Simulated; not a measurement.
# From LDA to G0W0: SnS2 (P6_3mc)

Aim: the quasiparticle gap of SnS2 (P6_3mc), starting from LDA.

Calculated with an electronic-structure code; LDA, then G0W0 on it, plane waves, PAW.

### 1. Starting point

The structure is hexagonal, space group P6_3mc (No. 186). The conventional cell has a = 3.676 Å, b = 3.676 Å, c = 12.339 Å, α = 90.00°, β = 90.00°, γ = 120.00°. Sn has 6 S at 2.58 Å nearest. Nearest to S lie 3 Sn at 2.58 Å. Nearest to S lie 3 Sn at 2.58 Å. Farther neighbours and most contacts between anions are not listed.

As a file:

```cif
data_structure
_symmetry_space_group_name_H-M 'P 1'
_symmetry_Int_Tables_number 1
_cell_length_a 3.6758
_cell_length_b 3.6758
_cell_length_c 12.3389
_cell_angle_alpha 90.000
_cell_angle_beta 90.000
_cell_angle_gamma 120.000
_cell_volume 144.39
loop_
_atom_site_label
_atom_site_type_symbol
_atom_site_fract_x
_atom_site_fract_y
_atom_site_fract_z
_atom_site_occupancy
Sn1 Sn 0.33333 0.66667 0.62501 1
Sn2 Sn 0.66667 0.33333 0.12501 1
S3 S 0.66667 0.33333 0.74340 1
S4 S 0.33333 0.66667 0.24340 1
S5 S 0.00000 0.00000 0.00659 1
S6 S 0.00000 0.00000 0.50659 1
```

The start is a structure from the Materials Project. This is not the form that SnS2 usually takes at ambient conditions. The default PAW set here is soft_2. Its files were made with PBE.

### 2. Relaxation

The structure is relaxed first.

This step: DFT, LDA, plane waves, PAW.

File input.yaml:

```yaml
crystal:
  lattice:
    - [3.6758468805, 0.0, 0.0]
    - [-1.8379234402, 3.1833767789, 0.0]
    - [0.0, 0.0, 12.33894862]
  atoms:
    - { symbol: Sn, position: [0.33333333, 0.66666667, 0.62501007] }
    - { symbol: Sn, position: [0.66666667, 0.33333333, 0.12501007] }
    - { symbol: S, position: [0.66666667, 0.33333333, 0.74340412] }
    - { symbol: S, position: [0.33333333, 0.66666667, 0.24340412] }
    - { symbol: S, position: [0.0, 0.0, 0.00658781] }
    - { symbol: S, position: [0.0, 0.0, 0.50658781] }
kpoints:
  mp_grid: { grid: [6, 6, 2] }
hamiltonian:
  xc: lda
scf:
  occupations: { method: fermi_dirac, width: 0.02 }
relax:
  f_tol: 0.01
  max_steps: 80
  cell: {}
output:
  write_density: true
  write_potential: true
  elf: true
  volumetric_format: npy
```

On the command line:

```console
$ dft run input.yaml --threads 3 --pin off --max-ram 92160MiB --backend cuda --events-out ev --progress --plain --runs-dir out --devices 1 --max-vram 13GiB
```

Numbers of over 12 decimals in the logs are rounded to 6 here.

What it wrote:

```text
GPUs: using 1 of 1 available (devices: 1).
Engine: dft, x86_64-unknown-linux-gnu
Pseudopotentials: kind: paw
Pseudopotential: Sn, paw, valence charge 14, recommended cutoff 420 eV (normal), Sn.paw
Pseudopotential: S, paw, valence charge 6, recommended cutoff 420 eV (normal), S.paw
Functional definition: SPW92
  exchange = slater_x
  correlation = pw_c
device memory: the entry about to start is reckoned to put 1.3 GiB on a device that reports 77.8 GiB free (of which the cap on the GPU budget leaves the run 13.0 GiB)
GPU FFT provider: cuFFT
GPU libraries: cuBLAS 13.8.2, cuFFT 12.4.0, cuSOLVER 12.3.4
Crystal: 6 atoms, lattice volume = 144.386 Å³
Basis set: ecut = 420 eV, 2837 PW (Γ)
Bands: 32, of which v1, the nominal top of the filled ones, is band 26 counted from 1 (25 counted from 0)
Symmetry: 12 space group operations
Space group: P63mc (ITA 186), of the structure as read, at distance tolerance 5.2e-5 Å
k-points: 14 of 72
Non-local potential: Sn, projectors of the file, l = 0: 2, l = 1: 2, l = 2: 2, l = 3: 2
Non-local potential: S, projectors of the file, l = 0: 2, l = 1: 2, l = 2: 2
PAW form: soft (Blöchl's): semilocal exchange-correlation on the pseudo side does not see the compensation charge
PAW frozen core: Sn, regenerated for the run's functional, and the local potential with it (the file was generated under x = pbe(κ = 0.804, μ = 0.219515), c = pbe(β = 0.066725))
PAW frozen core: S, regenerated for the run's functional, and the local potential with it (the file was generated under x = pbe(κ = 0.804, μ = 0.219515), c = pbe(β = 0.066725))
PAW one-centre angular grid: Sn, 590 points (default); XC on 64 Gauss nodes
PAW one-centre angular grid: S, 110 points (default); XC on 64 Gauss nodes
Initial density: superposition of atomic densities (neutral atoms: chi_scale 0, normalization atom), corrected by the library's trained network
Initial wavefunctions: pseudopotential atomic-orbital guess
GPU buffer pool allocated for 56250 grid points (all kernels)
GPU transforms: local potential and band sums: pruned to the plane-wave sphere, on 25×25×90
Functional: x = slater, c = lda
SCF iter   1: F=—  HF=-15239.526037 eV  |F-HF|=—  |Δ(HF+E_count)|=         —  Δρ=7.44e-3  dr2=7.93e-2  ethr=1.77e-3  ⟨swp⟩=7.8  Hψ=2301  notcnv=0
preconditioner: auto → Resta (q_TF=auto, 2.301 Å⁻¹)  ε∞=3.1  [insulator: Δε(μ)=1.178 eV  Ē_g=15.339 eV  σ=0.020 eV  W_gap=1.00  n_scr=38 (ndim 8)  ℏωp=22.3 eV  f_vac=0.051  D(μ)=0.00/eV (n_scr^D=0)  ε∞_Penn≈3.1]
SCF iter   2: F=—  HF=-15239.503692 eV  |F-HF|=—  |Δ(HF+E_count)|=   2.23e-2  Δρ=3.21e-3  dr2=1.01e-2  ethr=1.52e-4  ⟨swp⟩=2.9  Hψ=726  notcnv=0  defer=28
SCF iter   3: F=—  HF=-15239.500793 eV  |F-HF|=—  |Δ(HF+E_count)|=   2.90e-3  Δρ=7.15e-4  dr2=6.42e-4  ethr=1.95e-5  ⟨swp⟩=2.0  Hψ=840  notcnv=0  defer=28
SCF iter   4: F=—  HF=-15239.500729 eV  |F-HF|=—  |Δ(HF+E_count)|=   6.41e-5  Δρ=1.74e-4  dr2=6.02e-5  ethr=1.23e-6  ⟨swp⟩=3.0  Hψ=889  notcnv=0  defer=28
SCF iter   5: F=—  HF=-15239.500771 eV  |F-HF|=—  |Δ(HF+E_count)|=   4.16e-5  Δρ=4.32e-5  dr2=3.94e-6  ethr=1.16e-7  ⟨swp⟩=2.2  Hψ=747  notcnv=0  defer=28
SCF iter   6: F=—  HF=-15239.500772 eV  |F-HF|=—  |Δ(HF+E_count)|=   1.85e-6  Δρ=1.20e-5  dr2=2.81e-7  ethr=7.57e-9  ⟨swp⟩=2.7  Hψ=750  notcnv=0  defer=28
SCF iter   7: F=—  HF=-15239.500772 eV  |F-HF|=—  |Δ(HF+E_count)|=   2.78e-8  Δρ=5.92e-6  dr2=1.14e-7  ethr=1.92e-10  ⟨swp⟩=9.0  Hψ=3527  notcnv=0
SCF iter   8: F=-15239.500772 eV  HF=-15239.500772 eV  |F-HF|=3.49e-10  |Δ(HF+E_count)|=   1.49e-8  Δρ=1.41e-6  dr2=2.78e-9  ethr=1.92e-10  ⟨swp⟩=11.8  Hψ=4084  notcnv=0
SCF 1 converged in 8 iterations: F = -15239.500772 eV  dr2 = 2.78e-9
  greatest PAW one-centre occupation: 0.994 electrons in one spin orbital (limit 2), on the Sn atom at site 0 (counted from 0), in its partial waves of l = 2
relax step   1: F+E_penalty+E_count = -15239.50077243 eV  Δ(F+E_penalty+E_count) = +0.000e0 eV  max|allowed force component| = 6.846e-2 eV/Å  Δτ_max = 0.0000 Å  P = -2.228 GPa  Ω = 144.386 Å³  (8 SCF iters, dr2 threshold 1.00e-7 eV, accepted)
[... from here on, the SCF cycles and remarks between the steps are left out ...]
relax step   2: F+E_penalty+E_count = -15239.50323757 eV  Δ(F+E_penalty+E_count) = -2.465e-3 eV  max|allowed force component| = 2.533e-1 eV/Å  Δτ_max = 0.1178 Å  P = +1.194 GPa  Ω = 129.576 Å³  energy of the carried Pulay correction = +4.142e-3 eV  (6 SCF iters, dr2 threshold 6.00e-7 eV, rejected (line search))
relax step   3: F+E_penalty+E_count = -15239.55173225 eV  Δ(F+E_penalty+E_count) = -5.096e-2 eV  max|allowed force component| = 1.606e-2 eV/Å  Δτ_max = 0.0337 Å  P = -0.722 GPa  Ω = 138.635 Å³  energy of the carried Pulay correction = +1.557e-3 eV  (10 SCF iters, accepted)
relax step   4: F+E_penalty+E_count = -15239.57411099 eV  Δ(F+E_penalty+E_count) = -2.238e-2 eV  max|allowed force component| = 3.754e-2 eV/Å  Δτ_max = 0.0414 Å  P = +0.085 GPa  Ω = 133.979 Å³  energy of the carried Pulay correction = +2.865e-3 eV  (5 SCF iters, dr2 threshold 6.00e-7 eV, accepted)
relax step   5: F+E_penalty+E_count = -15239.58344976 eV  Δ(F+E_penalty+E_count) = -9.339e-3 eV  max|allowed force component| = 2.484e-2 eV/Å  Δτ_max = 0.0590 Å  P = +0.731 GPa  Ω = 128.837 Å³  energy of the carried Pulay correction = +4.361e-3 eV  (6 SCF iters, dr2 threshold 5.49e-7 eV, accepted)
relax step   6: F+E_penalty+E_count = -15239.58592516 eV  Δ(F+E_penalty+E_count) = -2.475e-3 eV  max|allowed force component| = 6.162e-2 eV/Å  Δτ_max = 0.0114 Å  P = -0.250 GPa  Ω = 130.954 Å³  energy of the carried Pulay correction = +3.738e-3 eV  (5 SCF iters, dr2 threshold 6.00e-7 eV, accepted)
relax step   7: F+E_penalty+E_count = -15239.58653928 eV  Δ(F+E_penalty+E_count) = -6.141e-4 eV  max|allowed force component| = 6.404e-4 eV/Å  Δτ_max = 0.0020 Å  P = +0.004 GPa  Ω = 130.648 Å³  energy of the carried Pulay correction = +3.828e-3 eV  (4 SCF iters, dr2 threshold 3.76e-7 eV, accepted)
relax step   8: F+E_penalty+E_count = -15239.58357997 eV  Δ(F+E_penalty+E_count) = +2.959e-3 eV  max|allowed force component| = 1.459e-3 eV/Å  Δτ_max = 0.0000 Å  P = -0.002 GPa  Ω = 130.648 Å³  stress off target by 1.73e-2 GPa  SCF on the basis re-selected at this cell (its energy is not comparable with the rows above)  (6 SCF iters)
basis re-selected at this cell: Δ(F+E_penalty+E_count) = +2.959e-3 eV, ΔP = -0.005 GPa vs the last step (what re-selecting the basis moved, of the pressure what is left beyond the Pulay correction that the steps carried, after the strain that the cell walked since its last selection, with what the two solves' SCF thresholds leave and, on support functions, any second-order correction that the steps lacked; it is no measure of the basis error at this ecutwfc). The dense FFT grid was sized anew with the basis: this SCF ran on 25×25×80 points, the steps before it on 25×25×90, so part of this shift can come from that change (see relax.cell in the input reference). [rest of the remark cut]
SCF converged after 6 iterations
Free energy (F): -15239.583580 eV
Harris-Foulkes:  -15239.583580 eV  (|F-HF|=2.18e-11)
Internal energy: -15239.583580 eV  (E = F + TS)
E sigma→0 (E₀):  -15239.583580 eV
Fermi energy:    7.396734 eV
--- Per-component energies (eV) ---
  E_band       = -223.519291
  E_kinetic    = 806.701432
  E_local      = -3017.105499  (includes V_loc(G=0)·N_el)
  E_nonlocal   = 66.712602
  E_hartree    = 1608.096823
  E_xc         = -1140.108177
  E_vxc        = -545.405261  (∫ρ·V_xc dr)
  E_paw        = -10276.770688  (= ΣΔE_a)
  E_vpaw       = -750.616025  (= ΣTr[D̂ρ^β])
  E_aug_tail   = 0.000005  (compensation charges beyond the density's cutoff)
  E_ewald      = -3288.572664
  E_core_change = 1.462587  (= ΣΔE_core)
  E_smearing   = -0.000000  (= −TS)
  E_closure    = -0.000000  (closes the sum)
  Σ components = -15239.583580   (vs F -15239.583580, Δ=0.00e0)
--- Forces (eV/Å), atoms counted from 1 ---
  atom   1  Sn     0.00000000     0.00000000    -0.00065515
  atom   2  Sn    -0.00000000    -0.00000000    -0.00065515
  atom   3  S      0.00000000     0.00000000     0.00146143
  atom   4  S     -0.00000000    -0.00000000     0.00146143
  atom   5  S      0.00000000     0.00000000    -0.00080029
  atom   6  S     -0.00000000    -0.00000000    -0.00080029
  max |Σ_I F_I| component: 1.20e-5 eV/Å
--- Stress (GPa, compression-positive) ---
        0.006050       0.000000      -0.000000
        0.000000       0.006050       0.000000
       -0.000000       0.000000      -0.017332
  P = ⅓ Tr σ = -0.0017 GPa (-0.017 kbar)
--- Band table (eV; the first three rows and the last of 14) ---
  k-point 0: bands = [... 22 lower, 6.4243, 6.6213, 6.6213, 6.9785, 8.5697, 9.9365, 10.2209, 10.4249, ... 2 higher]
  k-point 1: bands = [... 22 lower, 6.5408, 6.5408, 6.5408, 6.5408, 9.4229, 9.4229, 10.3138, 10.3138, ... 2 higher]
  k-point 2: bands = [... 22 lower, 5.6658, 6.4506, 6.7610, 6.9382, 9.4693, 9.6820, 11.1318, 11.4145, ... 2 higher]
  k-point 13: bands = [... 22 lower, 5.9191, 5.9191, 5.9245, 5.9245, 9.1825, 9.1825, 12.7071, 12.7071, ... 2 higher]
--- Relaxed structure (7 steps of the walk, 6 accepted, 1 SCFs on fresh bases) ---
  F+E_penalty+E_count = -15239.58357997 eV   max|allowed force component| = 1.459e-3 eV/Å   (the final SCF, on the basis selected at the relaxed cell)
  cell:  # Å, volume = 130.6478 Å³
    - [3.632952, -2.8530678748662526e-11, 0]
    - [-1.816476, 3.146229, 0]
    - [0, 0, 11.430151]
  atoms:
    - { symbol: Sn, position: [0.333333, 0.666667, 0.625104] }
    - { symbol: Sn, position: [0.666667, 0.333333, 0.125104] }
    - { symbol: S, position: [0.666667, 0.333333, 0.753237] }
    - { symbol: S, position: [0.333333, 0.666667, 0.253237] }
    - { symbol: S, position: [0, 0, -0.00333952] }
    - { symbol: S, position: [0, 0, 0.496660] }
```

The job ended after 14 s (1 × NVIDIA H100 80GB HBM3 (shared by 6 runs) with 3 threads of AMD EPYC 7R13 (Zen 3), shared host; peak memory 0.96 GiB; 6.8 s of CPU time).

The steps of the relaxation:

| step | energy less that of the first step (eV) | largest force component (eV/Å) | pressure (GPa) | volume (Å³) |
| --- | --- | --- | --- | --- |
| 1 | 0.0000 | 0.0685 | -2.23 | 144.39 |
| 2 | -0.0025 | 0.2533 | 1.19 | 129.58 |
| 3 | -0.0510 | 0.0161 | -0.72 | 138.63 |
| 4 | -0.0733 | 0.0375 | 0.09 | 133.98 |
| 5 | -0.0827 | 0.0248 | 0.73 | 128.84 |
| 6 | -0.0852 | 0.0616 | -0.25 | 130.95 |
| 7 | -0.0858 | 0.0006 | 0.00 | 130.65 |
| 8* | -0.0828 | 0.0015 | 0.00 | 130.65 |

Relaxation steps marked * repeat the geometry before them on a plane-wave basis chosen anew for their cell, so energy and pressure can jump there. Relaxation step 2 was tried and not accepted.

The run keeps the 12 symmetry operations that it works with, so distortions that break them were not tested.

| conventional cell, symmetrised | before | after | change |
| --- | --- | --- | --- |
| a (Å) | 3.676 | 3.633 | -1.2 % |
| b (Å) | 3.676 | 3.633 | -1.2 % |
| c (Å) | 12.339 | 11.430 | -7.4 % |
| volume (Å³/atom) | 24.06 | 21.77 | -9.5 % |

The atoms that moved most (Å, as changes of fractional coordinates times the final cell):

| atom | dx | dy | dz | length |
| --- | --- | --- | --- | --- |
| S5 | 0.000 | 0.000 | -0.113 | 0.113 |
| S6 | 0.000 | 0.000 | -0.113 | 0.113 |
| S4 | 0.000 | 0.000 | 0.112 | 0.112 |
| S3 | 0.000 | 0.000 | 0.112 | 0.112 |

The relaxed structure:

```cif
data_structure
_symmetry_space_group_name_H-M 'P 1'
_symmetry_Int_Tables_number 1
_cell_length_a 3.6330
_cell_length_b 3.6330
_cell_length_c 11.4302
_cell_angle_alpha 90.000
_cell_angle_beta 90.000
_cell_angle_gamma 120.000
_cell_volume 130.65
loop_
_atom_site_label
_atom_site_type_symbol
_atom_site_fract_x
_atom_site_fract_y
_atom_site_fract_z
_atom_site_occupancy
Sn1 Sn 0.33333 0.66667 0.62510 1
Sn2 Sn 0.66667 0.33333 0.12510 1
S3 S 0.66667 0.33333 0.75324 1
S4 S 0.33333 0.66667 0.25324 1
S5 S 0.00000 0.00000 0.99666 1
S6 S 0.00000 0.00000 0.49666 1
```

The program's warnings for this run: band table not solved further.

### 3. Bands along the symmetry lines

Levels along a band path and on the mesh show where this functional puts the band edges.

File input.yaml:

```yaml
crystal:
  lattice:
    - [3.6329521129, 0.0, 0.0]
    - [-1.8164760564, 3.1462288205, 0.0]
    - [0.0, 0.0, 11.4301507373]
  atoms:
    - { symbol: Sn, position: [0.3333333333, 0.6666666667, 0.6251043855] }
    - { symbol: Sn, position: [0.6666666667, 0.3333333333, 0.1251043855] }
    - { symbol: S, position: [0.6666666667, 0.3333333333, 0.7532371345] }
    - { symbol: S, position: [0.3333333333, 0.6666666667, 0.2532371345] }
    - { symbol: S, position: [0.0, 0.0, -0.00333952] }
    - { symbol: S, position: [0.0, 0.0, 0.49666048] }
kpoints:
  mp_grid: { grid: [12, 12, 2] }
  band_path:
    path:
      - [[0.0, 0.0, 0.0], [0.5, 0.0, 0.0], [0.33333333, 0.33333333, 0.0], [0.0, 0.0, 0.0], [0.0, 0.0, 0.5], [0.5, 0.0, 0.5], [0.33333333, 0.33333333, 0.5], [0.0, 0.0, 0.5]]
      - [[0.5, 0.0, 0.5], [0.5, 0.0, 0.0]]
      - [[0.33333333, 0.33333333, 0.5], [0.33333333, 0.33333333, 0.0]]
    npoints: 10
hamiltonian:
  xc: lda
scf:
  occupations: { method: fermi_dirac, width: 0.02 }
  n_extra_bands: 6
output:
  eigenvalues: true
  write_density: true
  write_potential: true
  elf: true
  volumetric_format: npy
```

What it wrote:

```text
[...]
GPUs: using 1 of 1 available (devices: 1).
[...]
GPU FFT provider: cuFFT
GPU libraries: cuBLAS 13.8.2, cuFFT 12.4.0, cuSOLVER 12.3.4
Crystal: 6 atoms, lattice volume = 130.648 Å³
Basis set: ecut = 420 eV, 2499 PW (Γ)
Bands: 32, of which v1, the nominal top of the filled ones, is band 26 counted from 1 (25 counted from 0)
Symmetry: 12 space group operations
[...]
k-points: 38 of 288
[...]
GPU buffer pool allocated for 50000 grid points (all kernels)
[...]
SCF iter   1: F=—  HF=-15239.624117 eV  |F-HF|=—  |Δ(HF+E_count)|=         —  Δρ=8.04e-3  dr2=8.73e-2  ethr=1.77e-3  ⟨swp⟩=7.2  Hψ=5655  notcnv=0
[...]
SCF iter   7: F=-15239.598048 eV  HF=-15239.598048 eV  |F-HF|=3.25e-8  |Δ(HF+E_count)|=  1.13e-10  Δρ=4.10e-6  dr2=4.27e-8  ethr=1.92e-10  ⟨swp⟩=8.1  Hψ=3465  notcnv=0
SCF 1 converged in 7 iterations: F = -15239.598048 eV  dr2 = 4.27e-8
[...]
NSCF: frozen V_eff on 93 k-points
SCF converged after 7 iterations
Free energy (F): -15239.598048 eV
[...]
Internal energy: -15239.598048 eV  (E = F + TS)
E sigma→0 (E₀):  -15239.598048 eV
Fermi energy:    7.416925 eV
[...]
--- Band table (eV; the first three rows and the last of 38) ---
  k-point 0: bands = [... 22 lower, 6.4214, 6.6184, 6.6184, 6.9760, 8.5684, 9.9352, 10.2204, 10.4245, ... 2 higher]
  k-point 1: bands = [... 22 lower, 6.5379, 6.5379, 6.5379, 6.5379, 9.4215, 9.4215, 10.3134, 10.3134, ... 2 higher]
  k-point 2: bands = [... 22 lower, 6.2811, 6.4723, 6.7034, 6.9840, 9.0737, 9.9025, 10.6514, 10.8398, ... 2 higher]
  k-point 37: bands = [... 22 lower, 5.9168, 5.9168, 5.9223, 5.9223, 9.1808, 9.1808, 12.7057, 12.7057, ... 2 higher]
```

The job ended after 7.4 s (1 × NVIDIA H100 80GB HBM3 (shared by 6 runs) with 3 threads; peak memory 0.94 GiB; 5.6 s of CPU time).

This step gave:

```yaml
filled_bands: 26
gap: 0.8393 eV
valence_top_at: k = (0.033, 0.033, 0.000)
conduction_bottom_at: M
least_direct_gap: 1.248 eV
```

Over mesh and path the gap is 0.839 eV, from k = (0.033, 0.033, 0.000) to k = (0.500, 0.000, 0.000). The least direct gap found is 1.248 eV, at k = (0.500, 0.000, 0.000).

Electronic bands along the path, in eV, zero at the top of the highest nominally filled band:

| point | band 23 | band 24 | band 25 | band 26 | band 27 | band 28 | band 29 | band 30 |
| --- | --- | --- | --- | --- | --- | --- | --- | --- |
| Γ | -0.56 | -0.37 | -0.37 | -0.01 | 1.58 | 2.95 | 3.24 | 3.44 |
| halfway | -1.66 | -0.65 | -0.26 | -0.17 | 1.93 | 2.40 | 4.32 | 4.82 |
| M | -1.14 | -0.90 | -0.48 | -0.41 | 0.84 | 1.36 | 4.07 | 4.44 |
| halfway | -1.42 | -1.40 | -0.64 | -0.58 | 1.83 | 2.08 | 4.95 | 5.32 |
| K | -1.77 | -1.21 | -1.21 | -0.40 | 2.41 | 2.41 | 4.98 | 5.46 |
| halfway | -1.33 | -1.11 | -0.90 | -0.19 | 2.29 | 2.71 | 5.11 | 5.24 |
| Γ | -0.56 | -0.37 | -0.37 | -0.01 | 1.58 | 2.95 | 3.24 | 3.44 |
| halfway | -0.52 | -0.43 | -0.39 | -0.39 | 1.91 | 2.82 | 3.26 | 3.40 |
| A | -0.45 | -0.45 | -0.45 | -0.45 | 2.44 | 2.44 | 3.33 | 3.33 |
| halfway | -0.66 | -0.66 | -0.44 | -0.44 | 2.16 | 2.16 | 4.58 | 4.58 |
| L | -1.10 | -1.10 | -0.65 | -0.65 | 1.30 | 1.30 | 4.16 | 4.16 |
| halfway | -1.36 | -1.36 | -0.76 | -0.76 | 2.00 | 2.00 | 5.15 | 5.15 |
| H | -1.07 | -1.07 | -1.06 | -1.06 | 2.20 | 2.20 | 5.72 | 5.72 |
| halfway | -1.44 | -1.44 | -0.31 | -0.31 | 2.51 | 2.51 | 5.00 | 5.00 |
| A | -0.45 | -0.45 | -0.45 | -0.45 | 2.44 | 2.44 | 3.33 | 3.33 |
| jump to L | -1.10 | -1.10 | -0.65 | -0.65 | 1.30 | 1.30 | 4.16 | 4.16 |
| halfway | -1.22 | -0.82 | -0.71 | -0.48 | 1.01 | 1.39 | 4.10 | 4.32 |
| M | -1.14 | -0.90 | -0.48 | -0.41 | 0.84 | 1.36 | 4.07 | 4.44 |
| jump to H | -1.07 | -1.07 | -1.06 | -1.06 | 2.20 | 2.20 | 5.72 | 5.72 |
| halfway | -1.55 | -1.14 | -1.14 | -0.60 | 2.30 | 2.30 | 5.23 | 5.59 |
| K | -1.77 | -1.21 | -1.21 | -0.40 | 2.41 | 2.41 | 4.98 | 5.46 |

Electrostatic potential energy in the ac plane at fractional y = 0.333, with atoms of Sn and S within 0.2 Å of it. With pseudopotentials it is smooth inside the atoms' cores, unlike the true potential.

Ten even steps from '_' (-22 eV) to '@' (13 eV), each cell a mean:
```
%%%%%%%%%%@@@@@@@@@@@@@@@@@@
@@@@@@@@@@@@@@@@@@@@@@@@@@@@
@@@@@@@@@@@@@@@@@@@@@@@@@@@@
@@@@@@@@@@@@@@%%%%####%%@@@@
@@@@@@@@@@%%##--..____::**%%
%%@@@@@@@@##==__________::**
%%%%%%%%%%##++..________--##
##########%%##**++====**##%%
##++++++**##%%%%%%%%%%%%%%%%
##**++****##%%%%@@@@@@@@%%%%
%%########%%%%@@@@@@@@@@@@%%
%%######%%%%@@@@@@@@@@@@@@%%
%%%%%%%%%%@@@@@@@@@@@@@@@@@@
@@@@@@@@@@@@@@@@@@@@@@@@@@@@
@@@@@@@@@@@@@@@@@@@@@@@@@@@@
@@@@@@@@@@@@@@@@@@@@@@@@@@@@
@@%%%%%%@@@@@@@@@@@@@@@@@@@@
%%%%####%%%%@@@@%%%%%%@@@@@@
%%%%%%%%%%%%####**++++**##%%
%%%%%%%%%%##==--++**++--==**
##%%%%%%%%++--**@@@@@@%%--==
##%%%%%%%%**--++%%@@@@**--==
%%%%%%%%%%##**==------==++##
%%%%####%%%%%%%%######%%%%%%
```
Columns run along a (3.6 Å; values clipped at the 3rd and 97th percentile), rows up along c (11.4 Å). Atoms in or near the plane, at fractional coordinates: Sn at (0.67, 0.13), S at (0.67, 0.75).

Valence density in the ac plane at fractional y = 0.333, with atoms of Sn and S within 0.2 Å of it. It is the smooth field of the valence electrons, not physical close to the nuclei.

Ten steps, logarithmic in the rise over the least value, from '0' (0 e/Å³) to '9' (13 e/Å³), each cell a mean:
```
22222110000011
11111100000000
00000000011000
00000112233211
10001234444432
21011244433443
21112244444443
22222233344332
22222222222212
22332211000111
23332210000011
23332210000011
22222110000001
11111100000000
00000000000000
01110000000000
11221100000001
22222211111111
22222222222222
22222234676542
21111247999753
21112246898753
22222223455432
22222211111112
```
Columns run along a (3.6 Å), rows up along c (11.4 Å). Atoms in or near the plane, at fractional coordinates: Sn at (0.67, 0.13), S at (0.67, 0.75).

[end of part 1 of 2]

[Paths, hosts, dates, memory and timing lines, banners, echoed tables and standing remarks are left out of the program output.]

[Logs are printed without paths, hosts, clocks, repeated set-up lines and the standing remarks that a program may print on its own settings, such as how far it seeks lower states.]

[Runs of the session that timed out or met a known fault of the program may be left out.]

[Cells called generated may have been cut or substituted from an entry of the Crystallography Open Database or the Materials Project.]

[Hosts, paths, dates, database ids (printed as entryN), source tags and the programs' standing remarks are cut or masked in the printed files.]

[Where an RPA ε∞ is given, it is that of the G0W0 mesh and is not shown converged in it. Names of k-points follow the symmetry that the program found, which can be lower than the space group named. Band edges on a path are those of the sampled points; other points can move an edge, and change direct to indirect where valleys lie close.]

[Hybrid gaps are those of their k-mesh and are not shown converged in it.]
